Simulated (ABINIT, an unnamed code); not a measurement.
AlN (P6_3mc), treated twice.

The database entry behind the starting cell differs from later determinations by our own check (inner coordinate u about 0.002 short), so it need not match the best structure at ambient conditions.

The structure is hexagonal, space group P6_3mc (No. 186). Conventional cell: a = 3.113 Å, b = 3.113 Å, c = 4.981 Å, α = 90.00°, β = 90.00°, γ = 120.00°. Nearest to Al lie 4 N at 1.89 Å. Nearest to N lie 4 Al at 1.89 Å. Farther neighbours and most contacts between anions are not listed.

```xyz
4
Lattice="3.1130 0.0000 0.0000 -1.5565 2.6959 0.0000 0.0000 0.0000 4.9810" Properties=species:S:1:pos:R:3 pbc="T T T"
Al    0.0000    1.7973    0.0000
Al    1.5565    0.8986    2.4905
N     0.0000    1.7973    1.8928
N     1.5565    0.8986    4.3833
```

The cell and positions come from the Crystallography Open Database and are kept as given unless a step says otherwise.

The first (ABINIT, G0W0 on PBE, norm-conserving files, 6×6×4 mesh, 229 bands, screening to 247.6 eV, Godby-Needs plasmon pole) moved the gap on the mesh from 4.22 eV to 5.63 eV.

Question: What gap does the second give (unnamed code, G0W0 on PBE, norm-conserving files, 6×6×4 mesh, 229 bands, screening to 247.62 eV, Godby-Needs plasmon pole)?

5.65 eV, that is +0.02 eV from the first. The unnamed code solves the quasiparticle equation, where the first program linearises it; linearised, the unnamed code gives 5.657 eV. The starting gaps are 4.220 eV and 4.220 eV, so the corrections differ by +0.021 eV. No run here separates the causes.

In the G0W0 run levels were corrected at 1 k point alone, so a gap called «on the mesh» is the least over those, and an edge elsewhere would be missed.

Measured cost of this study's runs, whether or not they are used above (PBE, AlN, 4 atoms, k-mesh 6×6×4), on shared hosts:

| program | run | cutoff | bands | empty bands | screening cutoff | frequencies | hardware | wall time |
| --- | --- | --- | --- | --- | --- | --- | --- | --- |
| unnamed code | G0W0 | 979.6 eV | – | 221 | 247.6 eV | plasmon pole | 4 threads of Arm Neoverse V1 | 96 s |

Each time is that of one step. Some steps read the files of earlier runs, which need not all be listed here.

[Paths, hosts, dates, memory and timing lines, banners, echoed tables and standing remarks are left out of the program output.]

[Logs are printed without paths, hosts, clocks, repeated set-up lines and the standing remarks that a program may print on its own settings, such as how far it seeks lower states.]

[Runs of the session that timed out or met a known fault of the program may be left out.]

[Hosts, paths, dates, database ids (printed as entryN), source tags and the programs' standing remarks are cut or masked in the printed files.]

[G0W0 gaps are taken among the corrected bands and points alone; a level outside them can change the order at an edge.]

[Where the unnamed code stands beside ABINIT at settings called matched, ABINIT's density can come from a denser mesh and the files from another edition; pairs whose starting gaps differed by over 0.03 eV were left out, so agreement reads better than it is.]
